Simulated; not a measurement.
# Lattice dynamics of Rb (Im-3m, 1 atom in the cell), part 2 of 2

Aim: the vibrations of Rb (Im-3m, 1 atom in the cell), their spectra, and whether the structure is stable.

DFT PBEsol, scalar-relativistic, plane waves, PAW; PAW set soft_1.

So far. Step 3 (Relaxing to small forces for the phonons): The forces vanish by symmetry and the pressure is 0.001 GPa, within the tolerances set. The cell now holds 86.35 Å³/atom. The relaxed cell has a = 5.569 Å (conventional setting).

The database entry behind the starting cell lists a temperature near 78 K, so it need not match the best structure at ambient conditions.

## 4. Response at finite wavevector

Stability and thermal properties need the whole zone. Linear response on a 4×4×4 q mesh gives force constants as far as a supercell of that size would.

input.yaml

```yaml
crystal:
  lattice:
    - [-2.7843797536, 2.7843797536, 2.7843797536]
    - [2.7843797536, -2.7843797536, 2.7843797536]
    - [2.7843797536, 2.7843797536, -2.7843797536]
  atoms:
    - { symbol: Rb, position: [0.0, 0.0, 0.0] }
kpoints:
  mp_grid: { grid: [12, 12, 12] }
hamiltonian:
  xc: pbesol
  pseudopotentials: { kind: paw, paw: { folder: soft_1 }, xc_functional: pbe }
scf:
  occupations: { method: methfessel_paxton, width: 0.2 }
output:
  eigenvalues: true
phonons:
  method: dfpt
  qmesh: [4, 4, 4]
  temperatures: { t_max: 1000, t_step: 50 }
  qpath:
    path:
      - [[0.0, 0.0, 0.0], [0.5, -0.5, 0.5], [0.0, 0.0, 0.5], [0.0, 0.0, 0.0], [0.25, 0.25, 0.25], [0.5, -0.5, 0.5]]
      - [[0.25, 0.25, 0.25], [0.0, 0.0, 0.5]]
    npoints: 10
```

On the command line:

```bash
$ dft run input.yaml --threads 4 --pin off --max-ram 10240MiB --backend cpu --events-out ev --progress --plain --runs-dir out
```

Numbers of over 12 decimals in the logs are rounded to 6 here.

What it wrote:

```text
[...]
Crystal: 1 atoms, lattice volume = 86.347 Å³
Basis set: ecut = 420 eV, 1721 PW (Γ), exchange–correlation on 72×72×72 points (8 copies of the dense FFT grid, shifted against one another)
Bands: 9, of which v1, the nominal top of the filled ones, is band 5 counted from 1 (4 counted from 0)
Symmetry: 48 space group operations
k-points: 72 of 1728
[...]
SCF iter   1: F=—  HF=-3217.012478 eV  |F-HF|=—  |Δ(HF+E_count)|=         —  Δρ=2.70e-3  dr2=1.97e-2  ethr=3.10e-3  ⟨swp⟩=5.9  Hψ=4732  notcnv=0
[...]
SCF iter   9: F=-3217.008062 eV  HF=-3217.008062 eV  |F-HF|=4.55e-13  |Δ(HF+E_count)|=  3.46e-11  S|Δr|=    0.00e0  Δρ=3.42e-8  dr2=8.91e-13  ethr=1.00e-12  ⟨swp⟩=7.3  Hψ=3291  notcnv=0
SCF 1 converged in 9 iterations: F = -3217.008062 eV  dr2 = 8.91e-13
[...]
NSCF: frozen V_eff on 72 k-points
[...]
DFPT response loops at q = (0, 0, 0) (fractional): preconditioner auto → Kerker (q_TF=auto, 1.872 Å⁻¹) (partly filled bands, converged f_vac=0.000); β = 1.00, the filter's whole step (`scf.mixing.beta` (0.50) is not read by the response loops under this deck's `scf.mixing.preconditioner`; to damp them name `kerker` or `kerker_dos`, under which they read `scf.mixing.beta`, and type it under 1.00, their step now; both keys bind the ground state too); Broyden in place of MSR1
[...]
SCF converged after 9 iterations
[...]
Free energy (F): -3217.008062 eV
[...]
Internal energy: -3217.006598 eV  (E = F + TS)
E sigma→0 (E₀):  -3217.007696 eV
Entropy (-TS):   -0.001464 eV (-1.464 meV/atom)
Fermi energy:    2.106838 eV
[...]
--- Band table (eV; the first three rows and the last of 72) ---
[...]
--- Phonons (Γ-DFPT): 1 representative perturbation + reference (Σ response iterations 3) ---
  ASR residual: 8.240e-5 → 0.000e0 eV/Å²; symmetrization residual: 3.824e-15 eV/Å²
  ASR residual per site (eV/Å²): 8.24e-5
  Γ frequencies (cm⁻¹): 0.00 0.00 0.00
--- Phonons (arbitrary-q DFPT): 8 irreducible q on the 4×4×4 mesh ---
  q = [0.0000, 0.0000, 0.0000] (star 1, of the zone-centre solve; hermiticity 5.77e-12, symmetrization 4.41e-11): 0.00 0.00 0.00
  q = [0.0000, 0.0000, 0.2500] (star 12, 2 solved perturbations in 1446 linear systems a pass and spin channel, the states on 936 of 1728 k-point pairs; hermiticity 1.39e-12, symmetrization 2.46e-12): 6.63 21.65 34.17
[...]
q = [0.2500, 0.2500, 0.2500] (star 2, 1 solved perturbation on 262 of 1728 k-point pairs; hermiticity 4.89e-13, symmetrization 2.20e-12): 36.97 36.97 36.97
[...]
sum rule: each row above includes the acoustic sum rule's correction from the zone centre's row sums; it moved no ω² by more than (0.51 cm⁻¹)²
  mesh force constants: q→R imaginary residual 0.00e0; ASR residual 8.240e-5 → 0.000e0 eV/Å²; symmetrization residual 2.220e-16 eV/Å²
  interpolated dispersion: 62 rows × 3 modes
  density of states and harmonic sums: on the 16×16×16 q-mesh, interpolated from the force constants of a 4×4×4 supercell (no non-analytic term)
  largest difference from the sums on the solved wave vectors: F 9.57e-3 eV, S 1.35e-5 and C_V 3.98e-6 eV/K
  zero-point energy: 0.005886 eV/cell   skipped modes (ω ≤ 0): 3   left out of the sums: 2.44e-4 of the cell's modes: C_V's classical limit lies that fraction below 3 k_B per atom; for a crystal, a wire or a layer, F and S can be off by more, and a phonons.interpolated_qmesh denser along its periods is the remedy for the sampling
```

Elapsed: 81 s, on 4 threads of Intel Xeon Platinum 8488C (Sapphire Rapids), shared host; peak memory 2.6 GiB; 5.1 min of CPU time.

The column dr2 measures how far the density is from self-consistency, as an energy; F and HF (Harris–Foulkes) agree once it is small.

This step gave:

* sum-rule residual before enforcement: 8.24e-5 eV/Å²
* lowest frequency on the path: 0 cm⁻¹
* highest frequency on the path or at a solved wavevector: 49.6 cm⁻¹
* mean frequency: 31.7 cm⁻¹
* Debye temperature (second moment): 63 K
* logarithmic mean frequency: 28.9 cm⁻¹
* lowest mode on the q mesh (acoustic modes at Γ apart): 6.63 cm⁻¹
* zero-point energy per atom: 5.89 meV
* heat capacity at 300 K: 24.88 J/(mol atoms K)
* vibrational entropy at 300 K: 74.25 J/(mol atoms K)

Frequencies (cm⁻¹) solved at each irreducible wavevector; negative means imaginary. Frequencies by wavevector, by row:

```tsv
q in reciprocal lattice units	star	mode 1	mode 2	mode 3
0 0 0	1	0	0	0
0 0 0.25	12	6.6	21.6	34.2
0 0 -0.5	6	8.9	30.8	49.6
0 0.25 0.25	24	18.6	34.5	45.4
0.25 0.25 0.25	2	37	37	37
0.25 0.25 -0.25	6	31.5	31.5	34.8
0.25 -0.5 -0.5	12	31.8	39.1	47.7
-0.5 -0.5 -0.5	1	46	46	46
```

Interpolated from a 4×4×4 q mesh. The phonon branches at the labelled points (cm⁻¹):

```tsv
point	branch 1	branch 2	branch 3
Γ	0	0	0
halfway	32	32	35
H	46	46	46
halfway	32	39	48
N	9	31	50
halfway	7	22	34
Γ	0	0	0
halfway	20	20	40
P	37	37	37
halfway	24	44	44
H	46	46	46
jump to P	37	37	37
halfway	22	34	47
N	9	31	50
```

The phonon branches as a text plot (rows in cm⁻¹):

```
     49 |                ******                               ***
     46 |          ******      *                        ***
     44 |         ** **         *            **     **** *  **
     42 |        *     *                    *  *   *    *
     40 |        *     **                  *     **        *
     38 |       *        *
     36 |       *       * *                     *      *   ***
     34 |     **                 *        *    *           *  *
     32 |     **         * **                    *             *
     30 |    *               ***              *       *         *
     28 |                       * *      *   *              *
     26 |    *            *                       *          *
     24 |   *                               *        *
     22 |                        * *               *
     20 |   *                              *        *
     18 |                         *     *                     *
     16 |  *               *        *     *
     13 |  *                       *
     11 |                   *            *                     *
      9 | *                  ***    *  *                        *
      7 | *                     **   *  *
      5 |                         ** *
      3 |                           *  *
      1 |*                           **
         Γ           H       N        Γ         P        H|P    N
```

Tetrahedra on a 16×16×16 mesh, mean over bins of 1 cm-1. Interpolated from a 4×4×4 q mesh. Table of phonon density of states by wavenumber; read off at these points:

wavenumber (cm⁻¹), phonon density of states (1/cm⁻¹/cell) and a bar:
```
      0.5      0.000 
      2.5      0.001 
      3.5      0.002 
      5.5      0.005 #
      7.5      0.013 ##
      8.5      0.019 ###
     10.5      0.038 ######
     12.5      0.043 #######
     14.5      0.051 #########
     15.5      0.057 #########
     17.5      0.066 ###########
     19.5      0.080 #############
     20.5      0.077 #############
     22.5      0.060 ##########
     24.5      0.056 #########
     25.5      0.057 #########
     27.5      0.060 ##########
     29.5      0.069 ############
     30.5      0.081 ##############
     31.5      0.091 ###############
     32.5      0.088 ###############
     34.5      0.085 ##############
     35.5      0.082 ##############
     37.5      0.075 ############
     39.5      0.069 ###########
     41.5      0.073 ############
     42.5      0.075 #############
     44.5      0.113 ###################
     45.5      0.179 ##############################
     46.5      0.174 #############################
     47.5      0.097 ################
     49.5      0.009 ##
```

Second derivatives of the energy by pair, one row for each kind of neighbour of each atom listed. Each entry sums the pair over the periodic images of the supercell that the q mesh stands for, and in a polar crystal it holds the long-range dipole part too. Force constants by pair, by row:

```tsv
atom	neighbour	distance (Å)	third of the trace (eV/Å²)	along the pair's line (eV/Å²)
Rb1	itself	0	0.3582	–
Rb1	Rb	4.823	-0.0412	-0.1354
Rb1	Rb	5.569	-0.0085	-0.0219
```

Harmonic thermodynamic functions per atom, from the density of states. Interpolated from a 4×4×4 q mesh. Thermodynamic functions, by row:

```tsv
T (K)	F_vib (meV/atom)	S (J/mol-atom/K)	C_V (J/mol-atom/K)
0	5.89	0	0
50	-1.88	30.49	23.1
100	-22.43	47.07	24.45
200	-81.07	64.17	24.82
300	-153.2	74.25	24.88
400	-234	81.41	24.91
500	-321.4	86.97	24.92
600	-413.9	91.51	24.92
700	-510.8	95.35	24.93
800	-611.4	98.68	24.93
900	-715.2	101.6	24.93
1000	-821.9	104.2	24.93
```

Harmonic mean-square displacement, third of the trace. Interpolated from a 4×4×4 q mesh. Mean square displacements, by row:

```tsv
T (K)	Rb1 U_eq (Å²)
0	0.0078
100	0.06699
300	0.1997
600	0.3992
```

Symmetry leaves 8 wavevectors to solve. The lowest mode among them, the acoustic zeros apart, lies at q = (0, 0, 0.25) and is real, 6.6 cm⁻¹.

## 5. What came out

```
space group after relaxation (within 0.01 Å)            : Im-3m
volume per atom                                         : 86.3 Å³
electronic character                                    : no gap on this mesh
lowest mode on the q mesh (acoustic modes at Γ apart)   : 6.6 cm⁻¹
highest frequency on the path or at a solved wavevector : 49.6 cm⁻¹
zero-point energy per atom                              : 5.89 meV
heat capacity at 300 K                                  : 24.9 J/(mol atoms K)
vibrational entropy at 300 K                            : 74.2 J/(mol atoms K)
Debye temperature (second moment)                       : 63 K
imaginary modes on the 4×4×4 q mesh                     : none
```

**Reading.** The structure is a minimum as far as tested: no mode is imaginary at the 8 irreducible wavevectors of the 4×4×4 mesh, and the softest away from the acoustic zeros lies at 7 cm⁻¹. With no gap, or one that is small against the smearing, the frequencies hang on the k mesh and the smearing, most of all near Kohn anomalies. The PAW files were made for PBE and serve the other functionals too. These are harmonic frequencies at zero temperature: anharmonic shifts, linewidths and thermal expansion are left out.

[Logs are printed without paths, hosts, clocks, repeated set-up lines and the standing remarks that a program may print on its own settings, such as how far it seeks lower states.]

[Hosts, paths, dates, database ids (printed as entryN), source tags and the programs' standing remarks are cut or masked in the printed files.]
